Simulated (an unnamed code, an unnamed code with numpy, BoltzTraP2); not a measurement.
## Zn2SeS: deformation potentials from strained cells

Aim: how do the band edges of Zn2SeS move and split under small strains? The cell was relaxed beforehand at this level; its volume lies 3.5 % under that of the starting entry.

Method: DFT PBEsol+D4, scalar-relativistic, plane waves, PAW, in the unnamed code.

This is a report of a sequence of runs, with most program output left out.

### Step 1. The structure

It takes space group R3m (No. 160, trigonal). The conventional cell has a = 3.860 Å, b = 3.860 Å, c = 18.936 Å, α = 90.00°, β = 90.00°, γ = 120.00°. Nearest to Zn lie 1 S at 2.30 Å and 3 Se at 2.40 Å. Nearest to Zn lie 3 S at 2.34 Å and 1 Se at 2.43 Å. Nearest to Se lie 4 Zn at 2.40 to 2.43 Å. S has 4 Zn at 2.30 to 2.34 Å nearest. Farther neighbours and most contacts between anions are not listed.

Structure file:

```cif
data_structure
_symmetry_space_group_name_H-M 'P 1'
_symmetry_Int_Tables_number 1
_cell_length_a 6.6939
_cell_length_b 6.6939
_cell_length_c 6.6939
_cell_angle_alpha 33.514
_cell_angle_beta 33.514
_cell_angle_gamma 33.514
_cell_volume 81.44
loop_
_atom_site_label
_atom_site_type_symbol
_atom_site_fract_x
_atom_site_fract_y
_atom_site_fract_z
_atom_site_occupancy
Zn1 Zn 0.00401 0.00401 0.00401 1
Zn2 Zn 0.49618 0.49618 0.49618 1
Se3 Se 0.62425 0.62425 0.62425 1
S4 S 0.12557 0.12557 0.12557 1
```

### Step 2. Tighter thresholds

The runs that follow take small differences, which need a base closer to rest than an ordinary relaxation gives.

The input, input.yaml:

```yaml
crystal:
  lattice:
    - [1.9299454733, 1.1142545385, 6.3120205077]
    - [-1.9299454733, 1.1142545385, 6.3120205077]
    - [0.0, -2.2285090771, 6.3120205077]
  atoms:
    - { symbol: Zn, position: [0.0040067192, 0.0040067192, 0.0040067192] }
    - { symbol: Zn, position: [0.4961771443, 0.4961771443, 0.4961771443] }
    - { symbol: Se, position: [0.6242498033, 0.6242498033, 0.6242498033] }
    - { symbol: S, position: [0.1255653332, 0.1255653332, 0.1255653332] }
kpoints:
  mp_grid: { grid: [9, 9, 9] }
hamiltonian:
  xc: pbesol
  dispersion: d4
scf:
  occupations: { method: fixed }
output:
  forces: true
  stress: true
  eigenvalues: true
relax:
  adjacent_minimum: "off"
  f_tol: 0.001
  max_steps: 60
  cell: { stress_tol: 0.01 }
```

Run with:

```
dft run input.yaml --threads 2 --pin off --max-ram 5120MiB --backend cpu --events-out ev --progress --plain --runs-dir out
```

Wall time 20 s (2 threads of Intel Xeon Platinum 8488C (Sapphire Rapids), shared host); peak memory 0.53 GiB; 38 s of CPU time.

Little changed from the start: no atom moved by 0.005 Å and no cell edge by 0.1 %.

Numbers from this step:

* free energy: -12874.5869 eV
* pressure: -2.89e-4 GPa
* energy per atom: -3218.6467 eV
* volume per atom: 20.36 Å³
* VBM k: 0, 0, 0
* CBM k: 0, 0, 0
* gap on the ground-state mesh: 1.492 eV
* direct gap on the ground-state mesh: 1.492 eV

### Step 3. Curvature at the band edges

Central differences along 13 directions give the curvature at each extremum. Two step lengths are used, which the caption names.

The input, input.yaml:

```yaml
crystal:
  lattice:
    - [1.9299568194, 1.1142610892, 6.3119542848]
    - [-1.9299568194, 1.1142610892, 6.3119542848]
    - [0.0, -2.2285221785, 6.3119542848]
  atoms:
    - { symbol: Zn, position: [0.0040085384, 0.0040085384, 0.0040085384] }
    - { symbol: Zn, position: [0.4961714889, 0.4961714889, 0.4961714889] }
    - { symbol: Se, position: [0.6242521556, 0.6242521556, 0.6242521556] }
    - { symbol: S, position: [0.1255668172, 0.1255668172, 0.1255668172] }
kpoints:
  mp_grid: { grid: [9, 9, 9] }
hamiltonian:
  xc: pbesol
  dispersion: d4
scf:
  occupations: { method: gaussian, width: 0.01 }
  n_extra_bands: 10
output:
  eigenvalues: true
  eigenstates:
    kpoints:
      - [0.0, 0.0, 0.0]
      - [0.002457297, -0.002457297, 0.0]
      - [0.001418721, 0.001418721, -0.002837443]
      - [0.00803663, 0.00803663, 0.00803663]
      - [0.002740759, -0.000734384, -0.002006375]
      - [0.000734384, -0.002740759, 0.002006375]
      - [0.007420327, 0.003945184, 0.005682755]
      - [-0.003945184, -0.007420327, -0.005682755]
      [... 98 more points cut here ...]
checkpoint:
  read: start.run
  write: ck
  compress: false
  write_wavefunctions: false
  write_every: 100000
```

The job ended after 12 s (2 threads; peak memory 0.51 GiB; 23 s of CPU time).

Numbers from this step:

| Quantity | Value |
| --- | --- |
| gap | 1.492 eV |
| least direct gap at the extrema | 1.492 eV |

Principal masses from central differences at 0.008 and 0.03 1/Å; none where several bands meet, where no mass tensor could be fitted or where the gap at the point is too small for a parabola. Band extrema:

```tsv
band	point	k1	k2	k3	valleys in the zone	degeneracy	E - E_VBM (eV)	direct gap there (eV)	m1 (m_e)	m2 (m_e)	m3 (m_e)	DOS mass of one valley (m_e)	conductivity mass (m_e)	non-parabolicity (1/eV)
conduction	Γ	0	0	0	1	1	1.492	1.492	0.133	0.133	0.137	0.134	0.134	-
valence	Γ	0	0	0	1	2	0	1.492	-	-	-	-	-	-
```

The refined gap is 1.492 eV, within a few meV of the value on the ground-state mesh.

### Step 4. Strained cell: uniform, +0.5 %

Uniform scaling of the cell gives the volume potentials and the stiffness against it.

The cell differs from the one that the last finished run ended in (a 6.694 → 6.727 Å, b 6.694 → 6.727 Å, c 6.694 → 6.727 Å).

The input, input.yaml:

```yaml
crystal:
  lattice:
    - [1.9396066035, 1.1198323946, 6.3435140562]
    - [-1.9396066035, 1.1198323946, 6.3435140562]
    - [0.0, -2.2396647893, 6.3435140562]
  atoms:
    - { symbol: Zn, position: [0.0040085384, 0.0040085384, 0.0040085384] }
    - { symbol: Zn, position: [0.4961714889, 0.4961714889, 0.4961714889] }
    - { symbol: Se, position: [0.6242521556, 0.6242521556, 0.6242521556] }
    - { symbol: S, position: [0.1255668172, 0.1255668172, 0.1255668172] }
kpoints:
  mp_grid: { grid: [6, 6, 6] }
hamiltonian:
  xc: pbesol
  dispersion: d4
scf:
  occupations: { method: gaussian, width: 0.01 }
  n_extra_bands: 8
output:
  forces: true
  stress: true
  eigenvalues: true
  eigenstates: { kpoints: [[0.0, 0.0, 0.0], [0.0, 0.0, 0.0]] }
  write_potential: true
  volumetric_format: npy
relax:
  adjacent_minimum: "off"
  f_tol: 0.002
  max_steps: 30
```

Wall time 8.8 s (2 threads); peak memory 0.45 GiB.

Hardly anything moved in the relaxation; the energy changed by under 0.2 meV an atom.

From the run's Fermi level; bands 1 to 23 are filled. Levels at the listed points:

```tsv
k1	k2	k3	band 21 (eV)	band 22 (eV)	band 23 (eV)	band 24 (eV)	band 25 (eV)	band 26 (eV)
0	0	0	-0.9278	-0.7176	-0.7176	0.7175	2.048	5.063
0	0	0	-0.9278	-0.7176	-0.7176	0.7175	2.048	5.063
```

The pressure is -1.07 GPa.

### Step 5. Strained cell: uniform, -0.5 %

The opposite sign, so that central differences cancel the even orders.

The cell differs from the one that the last finished run ended in (a 6.727 → 6.660 Å, b 6.727 → 6.660 Å, c 6.727 → 6.660 Å).

input.yaml, as its differences from that of step 4:

```diff
@@ -2,5 +2,5 @@
   lattice:
-    - [1.9396066035, 1.1198323946, 6.3435140562]
-    - [-1.9396066035, 1.1198323946, 6.3435140562]
-    - [0.0, -2.2396647893, 6.3435140562]
+    - [1.9203070353, 1.1086897838, 6.2803945134]
+    - [-1.9203070353, 1.1086897838, 6.2803945134]
+    - [0.0, -2.2173795676, 6.2803945134]
   atoms:
```

Elapsed: 13 s, on 2 threads; peak memory 0.44 GiB; 24 s of CPU time.

Hardly anything moved in the relaxation; the energy changed by under 0.2 meV an atom.

From the run's Fermi level; bands 1 to 23 are filled. Levels at the listed points:

```tsv
k1	k2	k3	band 21 (eV)	band 22 (eV)	band 23 (eV)	band 24 (eV)	band 25 (eV)	band 26 (eV)
0	0	0	-0.9914	-0.7736	-0.7736	0.7736	2.047	4.973
0	0	0	-0.9914	-0.7736	-0.7736	0.7736	2.047	4.973
```

The pressure is 1.18 GPa.

### Step 6. Strained cell: along x, +0.5 %

A stretch along x gives the potentials and stresses for that axis.

input.yaml, as its differences from that of step 5:

```diff
@@ -2,5 +2,5 @@
   lattice:
-    - [1.9203070353, 1.1086897838, 6.2803945134]
-    - [-1.9203070353, 1.1086897838, 6.2803945134]
-    - [0.0, -2.2173795676, 6.2803945134]
+    - [1.9396066035, 1.1142610892, 6.3119542848]
+    - [-1.9396066035, 1.1142610892, 6.3119542848]
+    - [0.0, -2.2285221785, 6.3119542848]
   atoms:
```

Wall time 19 s (2 threads); peak memory 0.52 GiB.

No atom moved by 0.005 Å in the relaxation.

From the run's Fermi level; bands 1 to 23 are filled. Levels at the listed points:

```tsv
k1	k2	k3	band 21 (eV)	band 22 (eV)	band 23 (eV)	band 24 (eV)	band 25 (eV)	band 26 (eV)
0	0	0	-0.9423	-0.7602	-0.7319	0.7319	2.026	5
0	0	0	-0.9423	-0.7602	-0.7319	0.7319	2.026	5
```

### Step 7. Strained cell: along x, -0.5 %

input.yaml, as its differences from that of step 6:

```diff
@@ -2,4 +2,4 @@
   lattice:
-    - [1.9396066035, 1.1142610892, 6.3119542848]
-    - [-1.9396066035, 1.1142610892, 6.3119542848]
+    - [1.9203070353, 1.1142610892, 6.3119542848]
+    - [-1.9203070353, 1.1142610892, 6.3119542848]
     - [0.0, -2.2285221785, 6.3119542848]
```

It took 20 s on 2 threads; peak memory 0.51 GiB; 40 s of CPU time.

No atom moved by 0.005 Å in the relaxation.

From the run's Fermi level; bands 1 to 23 are filled. Levels at the listed points:

```tsv
k1	k2	k3	band 21 (eV)	band 22 (eV)	band 23 (eV)	band 24 (eV)	band 25 (eV)	band 26 (eV)
0	0	0	-0.9914	-0.7741	-0.7442	0.7442	2.054	4.979
0	0	0	-0.9914	-0.7741	-0.7442	0.7442	2.054	4.979
```

### Step 8. Strained cell: along z, +0.5 %

A stretch along z gives the potentials and stresses for that axis.

The cell differs from the one that the last finished run ended in (a 6.691 → 6.724 Å, b 6.691 → 6.724 Å, c 6.694 → 6.724 Å).

input.yaml, as its differences from that of step 7:

```diff
@@ -2,5 +2,5 @@
   lattice:
-    - [1.9203070353, 1.1142610892, 6.3119542848]
-    - [-1.9203070353, 1.1142610892, 6.3119542848]
-    - [0.0, -2.2285221785, 6.3119542848]
+    - [1.9299568194, 1.1142610892, 6.3435140562]
+    - [-1.9299568194, 1.1142610892, 6.3435140562]
+    - [0.0, -2.2285221785, 6.3435140562]
   atoms:
```

Wall time 15 s (2 threads); peak memory 0.45 GiB.

From the run's Fermi level; bands 1 to 23 are filled. Levels at the listed points:

```tsv
k1	k2	k3	band 21 (eV)	band 22 (eV)	band 23 (eV)	band 24 (eV)	band 25 (eV)	band 26 (eV)
0	0	0	-0.9762	-0.7299	-0.7299	0.7299	2.077	5.047
0	0	0	-0.9762	-0.7299	-0.7299	0.7299	2.077	5.047
```

### Step 9. Strained cell: along z, -0.5 %

The same strain reversed: the difference of the two runs gives the linear term.

The cell differs from the one that the last finished run ended in (a 6.724 → 6.664 Å, b 6.724 → 6.664 Å, c 6.724 → 6.664 Å, α 33.4 → 33.7°, β 33.4 → 33.7°, γ 33.4 → 33.7°).

input.yaml, as its differences from that of step 8:

```diff
@@ -2,5 +2,5 @@
   lattice:
-    - [1.9299568194, 1.1142610892, 6.3435140562]
-    - [-1.9299568194, 1.1142610892, 6.3435140562]
-    - [0.0, -2.2285221785, 6.3435140562]
+    - [1.9299568194, 1.1142610892, 6.2803945134]
+    - [-1.9299568194, 1.1142610892, 6.2803945134]
+    - [0.0, -2.2285221785, 6.2803945134]
   atoms:
```

Wall time 14 s (2 threads); peak memory 0.45 GiB.

From the run's Fermi level; bands 1 to 23 are filled. Levels at the listed points:

```tsv
k1	k2	k3	band 21 (eV)	band 22 (eV)	band 23 (eV)	band 24 (eV)	band 25 (eV)	band 26 (eV)
0	0	0	-0.9423	-0.7606	-0.7606	0.7605	2.018	4.991
0	0	0	-0.9423	-0.7606	-0.7606	0.7605	2.018	4.991
```

### Step 10. Deformation potentials

Levels of different cells share no zero. Differences between bands need none; single edges are taken against a deep semicore band.

This step: DFT PBEsol+D4, scalar-relativistic, plane waves, PAW (unnamed code with numpy post-processing).

This step gave:

```yaml
modulus_for_uniform_scaling_voigt: 74.8 GPa
conduction_volume_potential: -5.85 eV, from the deepest semicore band
valence_volume_potential: -2.111 eV, from the deepest semicore band
longitudinal_constants: 125.1, 125.1, 134.7 GPa, along x, y and z of the run's Cartesian frame, ions relaxed
effective_acoustic_potentials: 5.85, 3.12 eV, electrons and holes, as the scattering model takes them: the volume part, with a shear part where a uniaxial potential or b and d were obtained; below cubic symmetry the r.m.s. over the strain directions that were run, each counted once
bulk_modulus: 74.8 GPa
volume_deformation_potential_of_the_gap: -3.739 eV, dE_gap/dlnV
pressure_coefficient_of_the_gap: 49.7 meV/GPa
```

Central differences at +-0.005; hydro per unit volume strain; mean over a degenerate set; potential at the nuclei: smooth potential under a Gaussian of 0.2 Å, mean over atoms; neither reference gives absolute potentials. Deformation, by row:

```tsv
strain	band	point	kx (Å⁻¹)	ky (Å⁻¹)	kz (Å⁻¹)	dE/d(strain), from the electrostatic potential at the nuclei (eV)	the same from the deepest semicore band (eV)	lowest branch less the mean (eV)	highest branch less the mean (eV)
hydro	conduction	Γ	0	0	0	-	-5.85	-	-
hydro	valence	Γ	0	0	0	-	-2.111	0	0
xx	conduction	Γ	0	0	0	-	-5.845	-	-
xx	valence	Γ	0	0	0	-	-3.302	-2.905	2.905
zz	conduction	Γ	0	0	0	-	-5.851	-	-
zz	valence	Γ	0	0	0	-	0.279	0	0
```

One per cent more volume, by uniform scaling, moves the gap of 1.49 eV by -37 meV.

### Step 11. Results

- modulus for uniform scaling (Voigt): 74.8 GPa
- conduction volume potential: -5.85 eV, from the deepest semicore band
- valence volume potential: -2.111 eV, from the deepest semicore band
- longitudinal constants: 125.1, 125.1, 134.7 GPa, along x, y and z of the run's Cartesian frame, ions relaxed
- effective acoustic potentials: 5.85, 3.12 eV, electrons and holes, as the scattering model takes them: the volume part, with a shear part where a uniaxial potential or b and d were obtained; below cubic symmetry the r.m.s. over the strain directions that were run, each counted once
- bulk modulus: 74.8 GPa
- volume deformation potential of the gap: -3.739 eV, dE_gap/dlnV
- pressure coefficient of the gap: 49.7 meV/GPa

The gap changes by -3.74 eV per unit of uniform volume strain, and by 50 meV per GPa of hydrostatic pressure. Uniform shrinking of the cell opens the gap. Differences between bands need no reference. Shifts of a single edge depend on the reference, and the one used here is not absolute. Spin–orbit coupling is left out, which can shift and split bands of the heavier elements.

[Launcher and loader lines and one remark on files are left out of these logs.]

[Logs are printed without paths, hosts, clocks, repeated set-up lines and the standing remarks that a program may print on its own settings, such as how far it seeks lower states.]

[Hosts, paths, dates, database ids (printed as entryN), source tags and the programs' standing remarks are cut or masked in the printed files.]
